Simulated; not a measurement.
**LiAl3 (Pm-3m): phonon inputs changed**

Aim: a phonon run on LiAl3 (Pm-3m) at the usual settings, then tests of other inputs against it.

Program: an electronic-structure code. Level of theory: DFT PBEsol, scalar-relativistic, plane waves, PAW; PAW set soft_1. Results are calculated unless marked as measured.

## 1. The starting structure

The structure is cubic, space group Pm-3m (No. 221). The conventional cell has a = 4.000 Å, b = 4.000 Å, c = 4.000 Å, α = 90.00°, β = 90.00°, γ = 90.00°. Li has 12 Al at 2.83 Å nearest. Nearest to Al lie 8 Al at 2.83 Å and 4 Li at 2.83 Å. Farther neighbours are not listed.

As a file:

```cif
data_structure
_symmetry_space_group_name_H-M 'Pm-3m'
_symmetry_Int_Tables_number 221
_cell_length_a 4.0002
_cell_length_b 4.0002
_cell_length_c 4.0002
_cell_angle_alpha 90.000
_cell_angle_beta 90.000
_cell_angle_gamma 90.000
_cell_volume 64.01
loop_
_atom_site_label
_atom_site_type_symbol
_atom_site_symmetry_multiplicity
_atom_site_Wyckoff_symbol
_atom_site_fract_x
_atom_site_fract_y
_atom_site_fract_z
_atom_site_occupancy
Li1 Li 1 a 0.00000 0.00000 0.00000 1
Al1 Al 3 c 0.50000 0.50000 0.00000 1
```

## 2. Zone-centre response

The cell comes from relaxations at this level that are not shown. The zone centre comes first: it holds the modes that light can see, as far as symmetry allows. No field response is asked, since the mesh shows no gap.

The input, input.yaml:

```yaml
crystal:
  lattice:
    - [4.0002490063, 0.0, 0.0]
    - [0.0, 4.0002490063, 0.0]
    - [0.0, 0.0, 4.0002490063]
  atoms:
    - { symbol: Li, position: [0.0, 0.0, 0.0] }
    - { symbol: Al, position: [0.5, 0.5, 0.0] }
    - { symbol: Al, position: [0.5, 0.0, 0.5] }
    - { symbol: Al, position: [0.0, 0.5, 0.5] }
kpoints:
  mp_grid: { grid: [12, 12, 12] }
hamiltonian:
  xc: pbesol
  pseudopotentials: { kind: paw, paw: { folder: soft_1 }, xc_functional: pbe }
scf:
  occupations: { method: methfessel_paxton, width: 0.2 }
output:
  eigenvalues: true
phonons:
  method: dfpt
```

Started as:

```
$ dft run input.yaml --threads 4 --pin off --max-ram 10240MiB --backend cpu --events-out ev --progress --plain --runs-dir out
```

Numbers of over 12 decimals in the logs are rounded to 6 here.

Log:

```text
zone centre: on kpoints.mp_grid the ground state, and the responses unless they are solved on pairs of k-points, stand on 343 of the mesh's 1728 k-points, reduced under 8 symmetry operations, with k and −k counted as one. Each operation leaves every solved displacement unchanged or reverses it
Engine: dft, aarch64-unknown-linux-gnu
Pseudopotentials: kind: paw
Pseudopotential: Li, paw, valence charge 3, recommended cutoff 420 eV (normal), soft_1/Li.paw
Pseudopotential: Al, paw, valence charge 3, recommended cutoff 420 eV (normal), soft_1/Al.paw
Functional definition: PBEsol
  exchange = pbesol_x
  correlation = pbesol_c
Crystal: 4 atoms, lattice volume = 64.012 Å³
Basis set: ecut = 420 eV, 1237 PW (Γ), exchange–correlation on 54×54×54 points (8 copies of the dense FFT grid, shifted against one another)
Bands: 10, of which v1, the nominal top of the filled ones, is band 6 counted from 1 (5 counted from 0)
Symmetry: 48 space group operations
k-points: 343 of 1728 (irreducible under 8 space group operations)
Non-local potential: Li, projectors of the file, l = 0: 3, l = 1: 2, l = 2: 1
Non-local potential: Al, projectors of the file, l = 0: 2, l = 1: 2, l = 2: 1
PAW form: soft (Blöchl's): semilocal exchange-correlation on the pseudo side does not see the compensation charge
PAW frozen core: Al, regenerated for the run's functional, and the local potential with it (the file was generated under x = pbe(κ = 0.804, μ = 0.219515), c = pbe(β = 0.066725))
PAW one-centre angular grid: Li, 110 points (default); XC on 64 Gauss nodes
PAW one-centre angular grid: Al, 110 points (default); XC on 64 Gauss nodes
Initial density: superposition of atomic densities (chi_scale 0.1, normalization cell, long waves kept (reshape's long-wave potential 0.00 eV rms))
Initial wavefunctions: pseudopotential atomic-orbital guess
Functional: x = pbesol(κ = 0.804, μ = 0.123457), c = pbesol(β = 0.046)
SCF iter   1: F=—  HF=-1777.188951 eV  |F-HF|=—  |Δ(HF+E_count)|=         —  Δρ=2.06e-2  dr2=3.50e-1  ethr=3.10e-3  ⟨swp⟩=5.4  Hψ=24634  notcnv=0
preconditioner: auto → none  [metal: Δε(μ)=0.006 eV  Ē_g=6.679 eV  σ=0.200 eV  W_gap=0.03  n_scr=6 (ndim 8)  ℏωp=14.7 eV  f_vac=0.000  D(μ)=1.63/eV (n_scr^D=6)  sad-step TF]
SCF iter   2: F=—  HF=-1777.078745 eV  |F-HF|=—  |Δ(HF+E_count)|=   1.10e-1  S|Δr|=    0.00e0  Δρ=1.35e-2  dr2=1.50e-1  ethr=2.92e-3  ⟨swp⟩=1.0  Hψ=6175  notcnv=0
SCF iter   3: F=—  HF=-1776.996207 eV  |F-HF|=—  |Δ(HF+E_count)|=   8.25e-2  S|Δr|=    0.00e0  Δρ=5.45e-4  dr2=2.37e-4  ethr=1.25e-3  ⟨swp⟩=2.3  Hψ=5213  notcnv=0  defer=3
SCF iter   4: F=—  HF=-1776.996315 eV  |F-HF|=—  |Δ(HF+E_count)|=   1.08e-4  S|Δr|=    0.00e0  Δρ=2.90e-4  dr2=1.62e-4  ethr=1.98e-6  ⟨swp⟩=2.0  Hψ=5519  notcnv=0  defer=3
SCF iter   5: F=—  HF=-1776.996256 eV  |F-HF|=—  |Δ(HF+E_count)|=   5.86e-5  S|Δr|=    0.00e0  Δρ=4.99e-5  dr2=1.02e-6  ethr=1.35e-6  ⟨swp⟩=2.2  Hψ=4998  notcnv=0  defer=3
SCF iter   6: F=—  HF=-1776.996258 eV  |F-HF|=—  |Δ(HF+E_count)|=   1.15e-6  S|Δr|=    0.00e0  Δρ=5.17e-6  dr2=3.82e-8  ethr=8.53e-9  ⟨swp⟩=2.5  Hψ=5489  notcnv=0  defer=10
SCF iter   7: F=—  HF=-1776.996258 eV  |F-HF|=—  |Δ(HF+E_count)|=   1.11e-8  S|Δr|=    0.00e0  Δρ=6.04e-7  dr2=3.99e-10  ethr=3.18e-10  ⟨swp⟩=2.5  Hψ=5460  notcnv=0  defer=10
SCF iter   8: F=-1776.996258 eV  HF=-1776.996258 eV  |F-HF|=1.14e-12  |Δ(HF+E_count)|=  1.55e-10  S|Δr|=    0.00e0  Δρ=5.37e-8  dr2=3.41e-12  ethr=1.00e-12  ⟨swp⟩=3.4  Hψ=14812  notcnv=0
SCF 1 converged in 8 iterations: F = -1776.996258 eV  dr2 = 3.41e-12
  greatest PAW one-centre occupation: 1.000 electrons in one spin orbital (limit 2), on the Li atom at site 0 (counted from 0), in its partial waves of l = 0
DFPT response loops at Γ: preconditioner auto → Kerker (q_TF=auto, 2.064 Å⁻¹) (partly filled bands, converged f_vac=0.000); β = 1.00, the filter's whole step (`scf.mixing.beta` (0.50) is not read by the response loops under this deck's `scf.mixing.preconditioner`; to damp them name `kerker` or `kerker_dos`, under which they read `scf.mixing.beta`, and type it under 1.00, their step now; both keys bind the ground state too); Broyden in place of MSR1
SCF converged after 8 iterations
Stability not checked: this state was not tested for a lower state beside it, because cold or Methfessel-Paxton smearing, or corrected tetrahedra, fill the levels in a way that the test cannot read (fill_not_monotonic; see scf.lower_state_search)
Free energy (F): -1776.996258 eV
Harris-Foulkes:  -1776.996258 eV  (|F-HF|=1.14e-12)
Internal energy: -1776.994847 eV  (E = F + TS)
E sigma→0 (E₀):  -1776.995905 eV
Entropy (-TS):   -0.001411 eV (-0.353 meV/atom)
Fermi energy:    6.537875 eV
--- Per-component energies (eV) ---
  E_band       = -53.090969
  E_kinetic    = 83.194820
  E_local      = -100.375796  (includes V_loc(G=0)·N_el)
  E_nonlocal   = 11.435364
  E_hartree    = 39.256497
  E_xc         = -120.460447
  E_vxc        = -98.751268  (∫ρ·V_xc dr)
  E_paw        = -1393.029709  (= ΣΔE_a)
  E_vpaw       = -27.107337  (= ΣTr[D̂ρ^β])
  E_aug_tail   = 0.000261  (compensation charges beyond the density's cutoff)
  E_ewald      = -297.073255
  E_core_change = 0.057417  (= ΣΔE_core)
  E_smearing   = -0.001411  (= −TS)
  E_closure    = 0.000000  (closes the sum)
  Σ components = -1776.996258   (vs F -1776.996258, Δ=0.00e0)
--- Band table (eV; the first three rows and the last of 343) ---
  k-point 0: bands = ["-38.9399", "-3.4573", "4.5639", "4.5639", "4.5639", "5.8385", "5.8385", "7.8053", "12.8795", "12.8795"]
  k-point 1: bands = ["-38.9398", "-3.3990", "3.7928", "4.6220", "4.6220", "5.9013", "6.5009", "8.0507", "11.7807", "11.7807"]
  k-point 2: bands = ["-38.9398", "-3.2253", "2.6682", "4.7960", "4.7960", "6.0892", "7.0781", "9.0038", "10.5641", "10.5641"]
  k-point 342: bands = ["-38.9389", "2.0357", "2.7055", "2.7055", "2.7055", "3.1636", "3.1636", "3.1636", "7.5290", "18.4302"]
--- Phonons (Γ-DFPT): 3 representative perturbations + reference, on 343 of 1728 k-points (Σ response iterations 9) ---
  k mesh reduced under 8 symmetry operations, with k and −k counted as one. Each operation leaves every solved displacement unchanged or reverses it
  ASR residual: 1.252e-5 → 0.000e0 eV/Å²; symmetrization residual: 7.036e-7 eV/Å²
  ASR residual per site (eV/Å²): 1.16e-5 1.25e-5 1.25e-5 1.25e-5
  Γ frequencies (cm⁻¹): 0.00 0.00 0.00 216.75 216.75 216.75 265.20 265.20 265.20 367.73 367.73 367.73
  non-analytic LO–TO correction: not included (Born effective charges unavailable; polar crystals: no LO–TO splitting at Γ)
```

It took 19 s on 4 threads of Arm Neoverse V1, shared host; peak memory 0.97 GiB.

This step gave:

* volume per atom: 16.00 Å³
* gap on the k-mesh: 0 eV
* sum-rule residual before enforcement: 1.25e-5 eV/Å²
* point group: m-3m
* highest optical mode at the zone centre (no LO-TO term): 367.7 cm⁻¹
* lowest optical zone-centre mode: 216.8 cm⁻¹

Patterns of degenerate modes are one choice out of their space. The modes at Γ (shares of kinetic energy by element, %):

| mode | frequency (cm⁻¹) | symmetry | Li % | Al % |
| --- | --- | --- | --- | --- |
| 1 | 0.0 | acoustic | 8 | 92 |
| 2 | 0.0 | acoustic | 8 | 92 |
| 3 | 0.0 | acoustic | 8 | 92 |
| 4 | 216.8 | T2u | 0 | 100 |
| 5 | 216.8 | T2u | 0 | 100 |
| 6 | 216.8 | T2u | 0 | 100 |
| 7 | 265.2 | T1u | 11 | 89 |
| 8 | 265.2 | T1u | 11 | 89 |
| 9 | 265.2 | T1u | 11 | 89 |
| 10 | 367.7 | T1u | 81 | 19 |
| 11 | 367.7 | T1u | 81 | 19 |
| 12 | 367.7 | T1u | 81 | 19 |

Displacements in mode 6 (216.8 cm⁻¹), the largest set to 1:
```
Li1  0.00  0.00  0.00
Al2 -0.11 -0.27  0.00
Al3  0.11  0.00  1.00
Al4  0.00  0.27 -1.00
```

Displacements in mode 7 (265.2 cm⁻¹), the largest set to 1:
```
Li1  0.00  0.44 -0.80
Al2  0.00  0.22  1.00
Al3  0.00 -0.55 -0.40
Al4  0.00  0.22 -0.40
```

Before it was imposed, the acoustic sum rule was missed by 1.3e-5 eV/Å². Small misses are needed for a sound result but don't prove that mesh and cutoff are converged. The lowest optical mode is real, 217 cm⁻¹.

## 3. Phonons on a q mesh

Stability and thermal properties need the whole zone. Linear response on a 4×4×4 q mesh gives force constants as far as a supercell of that size would.

input.yaml: that of step 2 with these lines changed.

```diff
@@ -21 +21,8 @@
   method: dfpt
+  qmesh: [4, 4, 4]
+  temperatures: { t_max: 1000, t_step: 50 }
+  qpath:
+    path:
+      - [[0.0, 0.0, 0.0], [0.0, 0.5, 0.0], [0.5, 0.5, 0.0], [0.0, 0.0, 0.0], [0.5, 0.5, 0.5], [0.0, 0.5, 0.0]]
+      - [[0.5, 0.5, 0.5], [0.5, 0.5, 0.0]]
+    npoints: 10
```

Log:

```text
[...]
Crystal: 4 atoms, lattice volume = 64.012 Å³
Basis set: ecut = 420 eV, 1237 PW (Γ), exchange–correlation on 54×54×54 points (8 copies of the dense FFT grid, shifted against one another)
Bands: 10, of which v1, the nominal top of the filled ones, is band 6 counted from 1 (5 counted from 0)
Symmetry: 48 space group operations
k-points: 84 of 1728
[...]
SCF iter   1: F=—  HF=-1777.188957 eV  |F-HF|=—  |Δ(HF+E_count)|=         —  Δρ=2.06e-2  dr2=3.50e-1  ethr=3.10e-3  ⟨swp⟩=5.5  Hψ=6066  notcnv=0
[...]
SCF iter   8: F=-1776.996258 eV  HF=-1776.996258 eV  |F-HF|=1.14e-12  |Δ(HF+E_count)|=  1.33e-10  S|Δr|=    0.00e0  Δρ=4.93e-8  dr2=2.66e-12  ethr=1.00e-12  ⟨swp⟩=5.5  Hψ=3516  notcnv=0
SCF 1 converged in 8 iterations: F = -1776.996258 eV  dr2 = 2.66e-12
[...]
iter 1 solved again at ethr=4.09e-8 eV; its pass at ethr=3.10e-3 eV (dr2=4.91e-6 eV) is discarded
SCF iter   1: F=—  HF=-1776.996258 eV  |F-HF|=—  |Δ(HF+E_count)|=         —  Δρ=1.06e-7  dr2=1.27e-11  ethr=4.09e-8  ⟨swp⟩=2.8  Hψ=8610  notcnv=0
eigensolver tolerance schedule: the retry pair's looser diagonalisation over-reported the residual by 386589.05 of it (diagonalisation noise at an unbounded share of the residual, at the tolerance the schedule requests for it); recorded, not acted on — ethr = c·dr2/N_el stays at c = 1.0e-1
[...]
SCF iter   2: F=—  HF=-1776.996258 eV  |F-HF|=—  |Δ(HF+E_count)|=   7.20e-8  S|Δr|=    0.00e0  Δρ=5.65e-8  dr2=4.24e-12  ethr=1.00e-12  ⟨swp⟩=2.2  Hψ=3960  notcnv=0
SCF iter   3: F=-1776.996258 eV  HF=-1776.996258 eV  |F-HF|=2.27e-13  |Δ(HF+E_count)|=  1.59e-12  S|Δr|=    0.00e0  Δρ=2.90e-8  dr2=7.65e-13  ethr=1.00e-12  ⟨swp⟩=1.0  Hψ=2016  notcnv=0
SCF 2 converged in 3 iterations: F = -1776.996258 eV  dr2 = 7.65e-13
phonons: the bands overlap, so this run is a metal and interpolates without the dipole-dipole term. If the crystal is really an insulator or semiconductor, its LO-TO splitting is missing
NSCF: frozen V_eff on 84 k-points
[...]
DFPT response loops at q = (0, 0, 0) (fractional): preconditioner auto → Kerker (q_TF=auto, 2.064 Å⁻¹) (partly filled bands, converged f_vac=0.000); β = 1.00, the filter's whole step (`scf.mixing.beta` (0.50) is not read by the response loops under this deck's `scf.mixing.preconditioner`; to damp them name `kerker` or `kerker_dos`, under which they read `scf.mixing.beta`, and type it under 1.00, their step now; both keys bind the ground state too); Broyden in place of MSR1
[...]
SCF converged after 8 iterations
[...]
Free energy (F): -1776.996258 eV
[...]
Internal energy: -1776.994847 eV  (E = F + TS)
E sigma→0 (E₀):  -1776.995905 eV
Entropy (-TS):   -0.001411 eV (-0.353 meV/atom)
Fermi energy:    6.537875 eV
[...]
--- Band table (eV; the first three rows and the last of 84) ---
[...]
--- Phonons (Γ-DFPT): 3 representative perturbations + reference (Σ response iterations 9) ---
  ASR residual: 1.274e-5 → 0.000e0 eV/Å²; symmetrization residual: 4.377e-7 eV/Å²
  ASR residual per site (eV/Å²): 1.27e-5 1.10e-5 1.10e-5 1.10e-5
[...]
--- Phonons (arbitrary-q DFPT): 10 irreducible q on the 4×4×4 mesh ---
  q = [0.0000, 0.0000, 0.0000] (star 1, of the zone-centre solve; hermiticity 1.77e-7, symmetrization 5.72e-14): -0.00 -0.00 -0.00 216.75 216.75 216.75 265.20 265.20 265.20 367.73 367.73 367.73
  q = [0.0000, 0.0000, 0.2500] (star 6, 7 solved perturbations in 3612 linear systems a pass and spin channel, the states on 588 of 1728 k-point pairs; hermiticity 2.13e-7, symmetrization 3.50e-14): 84.91 84.91 137.66 209.35 209.35 210.76 255.64 265.99 265.99 353.34 361.25 361.25
[...]
q = [0.0000, 0.2500, -0.5000] (star 12, 12 solved perturbations on 588 of 1728 k-point pairs; hermiticity 2.14e-7, symmetrization 2.06e-14): 152.78 158.51 169.51 197.00 201.15 211.33 247.21 255.54 281.69 341.47 343.66 352.09
[...]
sum rule: each row above includes the acoustic sum rule's correction from the zone centre's row sums; it moved no ω² by more than (0.71 cm⁻¹)²
  mesh force constants: q→R imaginary residual 1.15e-18; ASR residual 1.274e-5 → 0.000e0 eV/Å²; symmetrization residual 7.105e-15 eV/Å²
  interpolated dispersion: 62 rows × 12 modes
  density of states and harmonic sums: on the 16×16×16 q-mesh, interpolated from the force constants of a 4×4×4 supercell (no non-analytic term)
  largest difference from the sums on the solved wave vectors: F 1.19e-2 eV, S 1.58e-5 and C_V 3.98e-6 eV/K
  zero-point energy: 0.178299 eV/cell   skipped modes (ω ≤ 0): 3   left out of the sums: 6.10e-5 of the cell's modes: C_V's classical limit lies that fraction below 3 k_B per atom; for a crystal, a wire or a layer, F and S can be off by more, and a phonons.interpolated_qmesh denser along its periods is the remedy for the sampling
```

Elapsed: 8.1 min, on 4 threads; peak memory 2.4 GiB.

This step gave:

```
sum-rule residual before enforcement                    : 1.27e-5 eV/Å²
lowest frequency on the path                            : 0 cm⁻¹
highest frequency on the path or at a solved wavevector : 377.5 cm⁻¹
mean frequency                                          : 239.7 cm⁻¹
Debye temperature (second moment)                       : 469 K
logarithmic mean frequency                              : 225.5 cm⁻¹
lowest mode on the q mesh (acoustic modes at Γ apart)   : 84.91 cm⁻¹
zero-point energy per atom                              : 44.57 meV
heat capacity at 300 K                                  : 22.18 J/(mol atoms K)
vibrational entropy at 300 K                            : 24.44 J/(mol atoms K)
```

Frequencies (cm⁻¹) solved at each irreducible wavevector; negative means imaginary. Frequencies by wavevector, by row:

| q in reciprocal lattice units | star | mode 1 | mode 2 | mode 3 | mode 4 | mode 10 | mode 11 | mode 12 |
| --- | --- | --- | --- | --- | --- | --- | --- | --- |
| 0 0 0 | 1 | 0 | 0 | 0 | 216.8 | 367.7 | 367.7 | 367.7 |
| 0 0 0.25 | 6 | 84.9 | 84.9 | 137.7 | 209.3 | 353.3 | 361.2 | 361.2 |
| 0 0 -0.5 | 3 | 144.2 | 144.2 | 178.3 | 178.3 | 333.8 | 352.3 | 352.3 |
| 0 0.25 0.25 | 12 | 104.3 | 124.9 | 184.2 | 191.4 | 343 | 353.2 | 359.4 |
| 0 0.25 -0.5 | 12 | 152.8 | 158.5 | 169.5 | 197 | 341.5 | 343.7 | 352.1 |
| 0 -0.5 -0.5 | 3 | 146.1 | 169.1 | 177.8 | 177.8 | 328.9 | 349 | 349 |
| 0.25 0.25 0.25 | 8 | 124 | 124 | 180.4 | 215 | 327.8 | 363.1 | 363.1 |
| 0.25 0.25 -0.5 | 12 | 153.9 | 161.7 | 166.4 | 174.5 | 344 | 358.7 | 366.6 |
| 0.25 -0.5 -0.5 | 6 | 149.1 | 163.2 | 167.4 | 167.4 | 357.9 | 364.5 | 364.5 |
| -0.5 -0.5 -0.5 | 1 | 151.6 | 151.6 | 151.6 | 164.8 | 377.5 | 377.5 | 377.5 |

Symmetry leaves 10 wavevectors to solve. The lowest mode among them, the acoustic zeros apart, lies at q = (0, 0, 0.25) and is real, 84.9 cm⁻¹.

## 4. Test: finite displacements in the unit cell alone

The change under test: finite displacements in the unit cell alone. Against the base run the input also has a cap on SCF iterations.

This step: DFT PBEsol, scalar-relativistic, plane waves, PAW.

input.yaml, the sections that differ from step 3:

```yaml
scf:
  occupations: { method: methfessel_paxton, width: 0.2 }
  max_iter: 100
phonons:
  method: fd
# crystal, kpoints, hamiltonian, output: as in step 3
```

Log:

```text
Error: invalid value for `phonons.supercell`: required by the finite-displacement method on a deck with neither qmesh nor qpoints — the diagonal repeat sets the real-space truncation of the force constants; set supercell: [n1, n2, n3], or qmesh: [n1, n2, n3] to solve the wavevectors of that mesh each in its own smallest supercell, or method: dfpt for the supercell-free response
```

Elapsed: 0.02 s, on 4 threads; peak memory 0.031 GiB.

The input was rejected at the start.

The program's message: “Error: invalid value for `phonons.supercell`: required by the finite-displacement method on a deck with neither qmesh nor qpoints — the diagonal repeat sets the real-space truncation of the force cons …”

The fault put into the input: finite displacements without a supercell.

(Part 1 of 2 ends here.)

[Logs are printed without paths, hosts, clocks, repeated set-up lines and the standing remarks that a program may print on its own settings, such as how far it seeks lower states.]

[Hosts, paths, dates, database ids (printed as entryN), source tags and the programs' standing remarks are cut or masked in the printed files.]
